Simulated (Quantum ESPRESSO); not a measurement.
# PtTe2: valence-band photoemission, part 12 of 16

Aim: the valence spectrum of PtTe2 from He I to hard X-rays, and which orbitals make each feature.

From the literature, measured:
- Band energy, type-II Dirac point, binding energy below Fermi level: 0.8 eV (ARPES (earlier work); rounded literature ARPES value quoted in the introduction). Quoted in “Topological Type-II Dirac Fermions Approaching the Fermi Level in a Transition Metal Dichalcogenide NiTe2”, 2018, arxiv:1808.07610.
- Band energy, type-II Dirac point, depth below the Fermi level: 0.8 eV (observed value quoted from earlier work; Rounded literature value quoted in passing; depth is relative to the Fermi level, so it depends on the doping of the cited sample.). Quoted in “Defect-induced helicity dependent terahertz emission in Dirac semimetal PtTe2 thin films”, 2024, pmc:10960839.
- Band energy, new 3D Dirac-like dispersion, seen near kz of D, relative to Fermi level: -1.4 eV (ARPES; flux-grown single crystal; Dirac-like feature marked by arrow in ARPES map; energy belongs to a kz near the bulk Dirac point D). “New three-dimensional dispersion in the type-II Dirac semimetals PtTe2 and PdTe2 revealed through Angle Resolved Photoemission Spectroscopy”, 2024, arxiv:2312.15371.

Quantum ESPRESSO 7.5; DFT, PBE, plane waves, ultrasoft GBRV pseudopotentials, scalar-relativistic (the session's first sound run).

So far. Step 9 (With spin–orbit coupling: bands): Of the bands kept, 6 cross the Fermi level on this path (spinor bands, one electron each). Step 10 (With LDA: self-consistent run): The run ends at a pressure of 3.18 GPa, with forces up to 0.85 eV/Å.

The database entry behind the starting cell differs from later determinations by our own check (about 0.4 % short, ideal inner coordinate), so it need not match the best structure at ambient conditions.

## 13. With LDA: bands

Level of this step: DFT, LDA, plane waves, ultrasoft GBRV pseudopotentials, scalar-relativistic (Quantum ESPRESSO).

The bands are solved at chosen points on the fixed potential.

Contents of bands.in:

```
&control
  calculation = 'bands'
  prefix = 'pes'
  outdir = './tmp'
  pseudo_dir = './pp'
  verbosity = 'high'
/
&system
  ibrav = 0
  nat = 3
  ntyp = 2
  ecutwfc = 40.0
  ecutrho = 200.0
  occupations = 'smearing'
  nbnd = 24
  smearing = 'fd'
  degauss = 0.00147
/
&electrons
  conv_thr = 1.8e-08
  mixing_beta = 0.5
  electron_maxstep = 120
  diago_full_acc = .true.
/
ATOMIC_SPECIES
Pt 195.0840 pt_lda_v1.4.uspp.F.UPF
Te 127.6000 te_lda_v1.uspp.F.UPF
CELL_PARAMETERS angstrom
 4.010000000 0.000000000 0.000000000
 -2.005000000 3.472761869 0.000000000
 0.000000000 0.000000000 5.201000000
ATOMIC_POSITIONS crystal
Pt 0.000000000 0.000000000 0.000000000
Te 0.666666667 0.333333333 0.750000000
Te 0.333333333 0.666666667 0.250000000
K_POINTS crystal
93
 0.00000000 0.00000000 0.00000000 1
 0.05000000 0.00000000 0.00000000 1
 0.10000000 0.00000000 0.00000000 1
 0.15000000 0.00000000 0.00000000 1
 0.20000000 0.00000000 0.00000000 1
 0.25000000 0.00000000 0.00000000 1
 ! [... 85 more points ...]
 0.33333300 0.33333300 0.05000000 1
 0.33333300 0.33333300 0.00000000 1
```

On the command line:

```console
> OMP_NUM_THREADS=1 mpirun -n 4 pw.x -nk 4 -in bands.in > bands.out
```

The program printed:

```text
[banner, memory and clock lines left out]
Program PWSCF v.7.5 starts

          URL

     Atomic positions and unit cell read from directory:
     ./tmp/pes.save/

     Message from routine setup:
     using ibrav=0 with symmetry is DISCOURAGED, use correct ibrav instead

     G-vector sticks info

     bravais-lattice index     =            0
     lattice parameter (alat)  =       7.5778  a.u.
     unit-cell volume          =     488.7681 (a.u.)^3
     number of atoms/cell      =            3
     number of atomic types    =            2
     number of electrons       =        28.00
     number of Kohn-Sham states=           24
     kinetic-energy cutoff     =      40.0000  Ry
     charge density cutoff     =     200.0000  Ry
     Exchange-correlation= SLA  PZ   NOGX NOGC
                           (   1   1   0   0   0   0   0)

     celldm(1)=   7.577802  celldm(2)=   0.000000  celldm(3)=   0.000000
     celldm(4)=   0.000000  celldm(5)=   0.000000  celldm(6)=   0.000000

     crystal axes: (cart. coord. in units of alat)
               a(1) = (   1.000000   0.000000   0.000000 )
               a(2) = (  -0.500000   0.866025   0.000000 )
               a(3) = (   0.000000   0.000000   1.297007 )

     reciprocal axes: (cart. coord. in units 2 pi/alat)
               b(1) = (  1.000000  0.577350 -0.000000 )
               b(2) = (  0.000000  1.154701  0.000000 )
               b(3) = (  0.000000 -0.000000  0.771006 )

     PseudoPot. # 1 for Pt read from file:
     ./pp/pt_lda_v1.4.uspp.F.UPF
     Pseudo is Ultrasoft + core correction, Zval = 16.0
     Generated by new atomic code, or converted to UPF format
     Using radial grid of  985 points,  6 beta functions with:
                l(1) =   0
                l(2) =   0
                l(3) =   1
                l(4) =   1
                l(5) =   2
                l(6) =   2
     Q(r) pseudized with  8 coefficients,  rinner =    1.300   1.300   1.300
                                                       1.300   1.300

     PseudoPot. # 2 for Te read from file:
     ./pp/te_lda_v1.uspp.F.UPF
     Pseudo is Ultrasoft + core correction, Zval =  6.0
     Generated by new atomic code, or converted to UPF format
     Using radial grid of  891 points,  5 beta functions with:
                l(1) =   0
                l(2) =   0
                l(3) =   1
                l(4) =   1
                l(5) =   2
     Q(r) pseudized with  6 coefficients,  rinner =    1.800   1.800   1.800
                                                       1.800   1.800

     atomic species   valence    mass     pseudopotential
     Pt               16.00   195.08400     Pt( 1.00)
     Te                6.00   127.60000     Te( 1.00)

     12 Sym. Ops., with inversion, found

                                    s                        frac. trans.

      isym =  1     identity

 cryst.   s( 1) = (     1          0          0      )
                  (     0          1          0      )
                  (     0          0          1      )

 cart.    s( 1) = (  1.0000000  0.0000000  0.0000000 )
                  (  0.0000000  1.0000000  0.0000000 )
                  (  0.0000000  0.0000000  1.0000000 )

      isym =  2     180 deg rotation - cart. axis [1,0,0]

 cryst.   s( 2) = (     1          0          0      )
                  (    -1         -1          0      )
                  (     0          0         -1      )

 cart.    s( 2) = (  1.0000000  0.0000000  0.0000000 )
                  (  0.0000000 -1.0000000  0.0000000 )
                  (  0.0000000  0.0000000 -1.0000000 )

      isym =  3     120 deg rotation - cryst. axis [0,0,1]

 cryst.   s( 3) = (     0          1          0      )
                  (    -1         -1          0      )
                  (     0          0          1      )

 cart.    s( 3) = ( -0.5000000 -0.8660254  0.0000000 )
                  (  0.8660254 -0.5000000  0.0000000 )
                  (  0.0000000  0.0000000  1.0000000 )

      isym =  4     120 deg rotation - cryst. axis [0,0,-1]

 cryst.   s( 4) = (    -1         -1          0      )
                  (     1          0          0      )
                  (     0          0          1      )

 cart.    s( 4) = ( -0.5000000  0.8660254  0.0000000 )
                  ( -0.8660254 -0.5000000  0.0000000 )
                  (  0.0000000  0.0000000  1.0000000 )

      isym =  5     180 deg rotation - cryst. axis [0,1,0]

 cryst.   s( 5) = (    -1         -1          0      )
[...]
cart.    s( 5) = ( -0.5000000 -0.8660254  0.0000000 )
[...]
isym =  6     180 deg rotation - cryst. axis [1,1,0]

 cryst.   s( 6) = (     0          1          0      )
[...]
cart.    s( 6) = ( -0.5000000  0.8660254  0.0000000 )
[...]
isym =  7     inversion

 cryst.   s( 7) = (    -1          0          0      )
[...]
cart.    s( 7) = ( -1.0000000  0.0000000  0.0000000 )
[...]
isym =  8     inv. 180 deg rotation - cart. axis [1,0,0]

 cryst.   s( 8) = (    -1          0          0      )
[...]
cart.    s( 8) = ( -1.0000000  0.0000000  0.0000000 )
[...]
isym =  9     inv. 120 deg rotation - cryst. axis [0,0,1]

 cryst.   s( 9) = (     0         -1          0      )
[...]
cart.    s( 9) = (  0.5000000  0.8660254  0.0000000 )
[...]
isym = 10     inv. 120 deg rotation - cryst. axis [0,0,-1]

 cryst.   s(10) = (     1          1          0      )
[...]
cart.    s(10) = (  0.5000000 -0.8660254  0.0000000 )
[...]
isym = 11     inv. 180 deg rotation - cryst. axis [0,1,0]

 cryst.   s(11) = (     1          1          0      )
                  (     0         -1          0      )
                  (     0          0          1      )

 cart.    s(11) = (  0.5000000  0.8660254  0.0000000 )
                  (  0.8660254 -0.5000000  0.0000000 )
                  (  0.0000000  0.0000000  1.0000000 )

      isym = 12     inv. 180 deg rotation - cryst. axis [1,1,0]

 cryst.   s(12) = (     0         -1          0      )
                  (    -1          0          0      )
                  (     0          0          1      )

 cart.    s(12) = (  0.5000000 -0.8660254  0.0000000 )
                  ( -0.8660254 -0.5000000  0.0000000 )
                  (  0.0000000  0.0000000  1.0000000 )

   Cartesian axes

     site n.     atom                  positions (alat units)
         1        Pt     tau(   1) = (   0.0000000   0.0000000   0.0000000  )
         2        Te     tau(   2) = (   0.5000000   0.2886751   0.9727556  )
[...]
k(    5) = (   0.2000000   0.1154701   0.0000000), wk =   0.0215054
        k(    6) = (   0.2500000   0.1443376   0.0000000), wk =   0.0215054
        k(    7) = (   0.3000000   0.1732051   0.0000000), wk =   0.0215054
        k(    8) = (   0.3500000   0.2020726   0.0000000), wk =   0.0215054
        k(    9) = (   0.4000000   0.2309401   0.0000000), wk =   0.0215054
        k(   10) = (   0.4500000   0.2598076   0.0000000), wk =   0.0215054
        k(   11) = (   0.5000000   0.2886751   0.0000000), wk =   0.0215054
        k(   12) = (   0.4833333   0.3175426   0.0000000), wk =   0.0215054
        k(   13) = (   0.4666666   0.3464100   0.0000000), wk =   0.0215054
        k(   14) = (   0.4499999   0.3752775   0.0000000), wk =   0.0215054
        k(   15) = (   0.4333332   0.4041450   0.0000000), wk =   0.0215054
        k(   16) = (   0.4166665   0.4330124   0.0000000), wk =   0.0215054
[...]
cryst. coord.
[...]
k(   86) = (   0.3333330   0.3333330   0.3500000), wk =   0.0215054
        k(   87) = (   0.3333330   0.3333330   0.3000000), wk =   0.0215054
        k(   88) = (   0.3333330   0.3333330   0.2500000), wk =   0.0215054
        k(   89) = (   0.3333330   0.3333330   0.2000000), wk =   0.0215054
        k(   90) = (   0.3333330   0.3333330   0.1500000), wk =   0.0215054
        k(   91) = (   0.3333330   0.3333330   0.1000000), wk =   0.0215054
        k(   92) = (   0.3333330   0.3333330   0.0500000), wk =   0.0215054
        k(   93) = (   0.3333330   0.3333330   0.0000000), wk =   0.0215054

     Dense  grid:    23349 G-vectors     FFT dimensions: (  36,  36,  45)

     Smooth grid:    16671 G-vectors     FFT dimensions: (  32,  32,  40)

     Dynamical RAM for                 wfc:       0.76 MB

     Dynamical RAM for     wfc (w. buffer):       0.76 MB

     Dynamical RAM for           str. fact:       0.71 MB

     Dynamical RAM for           local pot:       0.00 MB

     Dynamical RAM for          nlocal pot:       1.40 MB

     Dynamical RAM for                qrad:       2.27 MB

     Dynamical RAM for          rho,v,vnew:       2.40 MB

     Dynamical RAM for           G-vectors:       1.46 MB

     Dynamical RAM for          h,s,v(r/c):       0.11 MB

     Dynamical RAM for          <psi|beta>:       0.02 MB

     Dynamical RAM for                 psi:       1.53 MB

     Dynamical RAM for                hpsi:       1.53 MB

     Dynamical RAM for                spsi:       1.53 MB

     Dynamical RAM for      wfcinit/wfcrot:       1.54 MB

     Dynamical RAM for           addusdens:      17.01 MB

     The potential is recalculated from file :
     ./tmp/pes.save/charge-density

     negative rho (up, down):  1.664E-01 0.000E+00
     Starting wfcs are   20 randomized atomic wfcs +    4 random wfcs

     Band Structure Calculation
     Davidson diagonalization with overlap

     Computing kpt #:     1  of    24 on this pool

     Computing kpt #:     2  of    24 on this pool

     Computing kpt #:     3  of    24 on this pool

     Computing kpt #:     4  of    24 on this pool

     Computing kpt #:     5  of    24 on this pool

     Computing kpt #:     6  of    24 on this pool

     Computing kpt #:     7  of    24 on this pool

     Computing kpt #:     8  of    24 on this pool

     Computing kpt #:     9  of    24 on this pool

     Computing kpt #:    10  of    24 on this pool

     Computing kpt #:    11  of    24 on this pool

     Computing kpt #:    12  of    24 on this pool

     Computing kpt #:    13  of    24 on this pool

     Computing kpt #:    14  of    24 on this pool

     Computing kpt #:    15  of    24 on this pool

     Computing kpt #:    16  of    24 on this pool

     Computing kpt #:    17  of    24 on this pool

     Computing kpt #:    18  of    24 on this pool

     Computing kpt #:    19  of    24 on this pool

     Computing kpt #:    20  of    24 on this pool

     Computing kpt #:    21  of    24 on this pool

     Computing kpt #:    22  of    24 on this pool

     Computing kpt #:    23  of    24 on this pool

     Computing kpt #:    24  of    24 on this pool

     ethr =  6.43E-11,  avg # of iterations = 38.2

     End of band structure calculation

          k = 0.0000 0.0000 0.0000 (  2125 PWs)   bands (ev):

   -42.6131 -42.6131 -42.4838  -3.3359   0.1820   4.1502   4.9380   4.9380
     7.0645   7.0645   8.3515  10.4393  10.4393  12.2000  12.2000  12.3540
    13.6896  15.3161  16.9237  16.9237  20.7473  21.1842  21.1842  21.2689

          k = 0.0500 0.0289 0.0000 (  2121 PWs)   bands (ev):

   -42.6132 -42.6131 -42.4838  -3.3073   0.1645   4.1811   4.9545   4.9612
     7.0412   7.0505   8.3176  10.2358  10.3591  11.9499  12.2583  12.4277
    13.9784  15.4758  16.8247  17.0019  20.3705  20.5538  20.9485  21.1201

          k = 0.1000 0.0577 0.0000 (  2107 PWs)   bands (ev):

   -42.6136 -42.6132 -42.4837  -3.2224   0.1134   4.2726   5.0032   5.0290
     6.9665   7.0118   8.2053   9.7732  10.1455  11.5202  12.4095  12.5145
    14.5229  15.7790  16.7782  17.2198  19.5159  19.9582  20.3296  21.4529

          k = 0.1500 0.0866 0.0000 (  2095 PWs)   bands (ev):

   -42.6141 -42.6133 -42.4836  -3.0831   0.0327   4.4207   5.0810   5.1359
     6.8184   6.9573   7.9979   9.3051   9.8478  11.0404  12.5869  12.6115
    14.8914  15.9088  17.3070  17.5166  18.7895  19.4877  19.6448  21.8493

          k = 0.2000 0.1155 0.0000 (  2091 PWs)   bands (ev):

   -42.6148 -42.6135 -42.4835  -2.8934  -0.0725   4.6164   5.1827   5.2699
     6.5566   6.9006   7.7424   8.9669   9.5044  10.5382  12.5796  12.8327
    14.8116  16.3053  17.7364  17.9896  18.2553  19.2734  19.2802  22.0931

          k = 0.2500 0.1443 0.0000 (  2091 PWs)   bands (ev):

   -42.6156 -42.6137 -42.4834  -2.6589  -0.1977   4.8339   5.2993   5.3995
[...]
k = 0.3000 0.1732 0.0000 (  2091 PWs)   bands (ev):

[...]
k = 0.3500 0.2021 0.0000 (  2081 PWs)   bands (ev):

[...]
k = 0.4000 0.2309 0.0000 (  2070 PWs)   bands (ev):

[...]
k = 0.4500 0.2598 0.0000 (  2074 PWs)   bands (ev):

[...]
k = 0.5000 0.2887 0.0000 (  2062 PWs)   bands (ev):

[...]
k = 0.4833 0.3175 0.0000 (  2070 PWs)   bands (ev):

[...]
k = 0.4667 0.3464 0.0000 (  2066 PWs)   bands (ev):

[...]
k = 0.4500 0.3753 0.0000 (  2074 PWs)   bands (ev):

[...]
k = 0.4333 0.4041 0.0000 (  2082 PWs)   bands (ev):

[...]
k = 0.4167 0.4330 0.0000 (  2074 PWs)   bands (ev):

[...]
k = 0.3333 0.5773 0.2699 (  2088 PWs)   bands (ev):

[...]
k = 0.3333 0.5773 0.2313 (  2082 PWs)   bands (ev):

[...]
k = 0.3333 0.5773 0.1928 (  2079 PWs)   bands (ev):

[...]
k = 0.3333 0.5773 0.1542 (  2079 PWs)   bands (ev):

[...]
k = 0.3333 0.5773 0.1157 (  2067 PWs)   bands (ev):

[...]
k = 0.3333 0.5773 0.0771 (  2073 PWs)   bands (ev):

[...]
6.5507   6.5507   7.2055   8.6671   8.9162   8.9162  11.1353  11.1353
    14.1207  17.4539  18.7029  18.7029  20.5000  21.5444  21.5444  24.1444

          k = 0.3333 0.5773 0.0386 (  2070 PWs)   bands (ev):

   -42.6166 -42.6166 -42.4828  -1.0078  -1.0078   4.0801   5.2805   5.2805
     6.5226   6.5226   7.2058   8.8099   9.0069   9.0069  10.9459  10.9459
    13.9074  17.4292  18.6856  18.6856  20.6405  21.8710  21.8710  24.0126

          k = 0.3333 0.5773 0.0000 (  2082 PWs)   bands (ev):

   -42.6166 -42.6166 -42.4828  -1.0095  -1.0095   4.0687   5.2975   5.2975
     6.5124   6.5124   7.2058   8.8610   9.0419   9.0419  10.8773  10.8773
    13.8328  17.4210  18.6791  18.6791  20.6916  22.0042  22.0042  23.9286

     XML data file, pseudopotentials, collected wavefunctions

                                        0.00s GPU  (    1066 calls)
```

The job ended after 15 s (4 MPI ranks of Arm Neoverse V1, shared host; 58 s of CPU time).

Electronic bands along the path, in eV, zero at the Fermi level; # counts the bands kept:

```tsv
point	#8	#9	#10	#11	#12	#13	#14	#15
Γ	-2.64	-0.55	-0.55	1.21	1.21	1.36	2.70	4.33
halfway	-3.44	-2.26	-1.85	-0.96	1.43	2.06	3.65	5.80
M	-3.56	-3.51	-3.43	-2.86	0.28	2.67	3.70	5.29
halfway	-3.61	-2.94	-2.83	-1.73	0.05	1.18	3.28	5.15
K	-3.79	-2.13	-1.95	-1.95	-0.11	-0.11	2.84	6.43
halfway	-3.56	-2.54	-2.39	-0.05	0.72	1.66	3.84	5.28
Γ	-2.64	-0.55	-0.55	1.21	1.21	1.36	2.70	4.33
halfway	-2.57	-0.86	-0.86	0.09	1.75	1.75	3.16	5.22
A	-2.31	-1.32	-1.10	-1.10	2.36	2.36	4.09	5.01
halfway	-3.27	-1.55	-1.34	-0.94	0.81	0.91	3.45	5.18
L	-3.53	-3.27	-2.65	-0.75	0.67	1.42	4.28	4.31
halfway	-3.61	-3.56	-2.59	-2.04	1.72	2.25	4.71	5.27
H	-4.07	-3.61	-2.70	-2.70	2.49	2.49	5.92	6.79
halfway	-3.39	-1.85	-1.69	-1.21	0.35	1.65	4.54	5.09
A	-2.31	-1.32	-1.10	-1.10	2.36	2.36	4.09	5.01
jump to L	-3.53	-3.27	-2.65	-0.75	0.67	1.42	4.28	4.31
halfway	-3.55	-3.36	-3.10	-1.77	1.37	1.55	3.22	4.20
M	-3.56	-3.51	-3.43	-2.86	0.28	2.67	3.70	5.29
jump to H	-4.07	-3.61	-2.70	-2.70	2.49	2.49	5.92	6.79
halfway	-3.80	-3.03	-2.43	-2.43	1.13	1.13	4.32	6.64
K	-3.79	-2.13	-1.95	-1.95	-0.11	-0.11	2.84	6.43
```

Of the bands kept, 3 cross the Fermi level on this path.

(Part 12 of 16 ends here.)

[Logs are printed without paths, hosts, clocks, repeated set-up lines and the standing remarks that a program may print on its own settings, such as how far it seeks lower states.]

[Hosts, paths, dates, database ids (printed as entryN), source tags and the programs' standing remarks are cut or masked in the printed files.]

[Maps of the electrostatic potential energy from the unnamed code leave out the sawtooth potential of an applied field or a dipole correction, so their vacuum need not be flat; work functions include it.]

[Peak lists hold at most the 14 tallest peaks of each spectrum; further lines can be left out.]
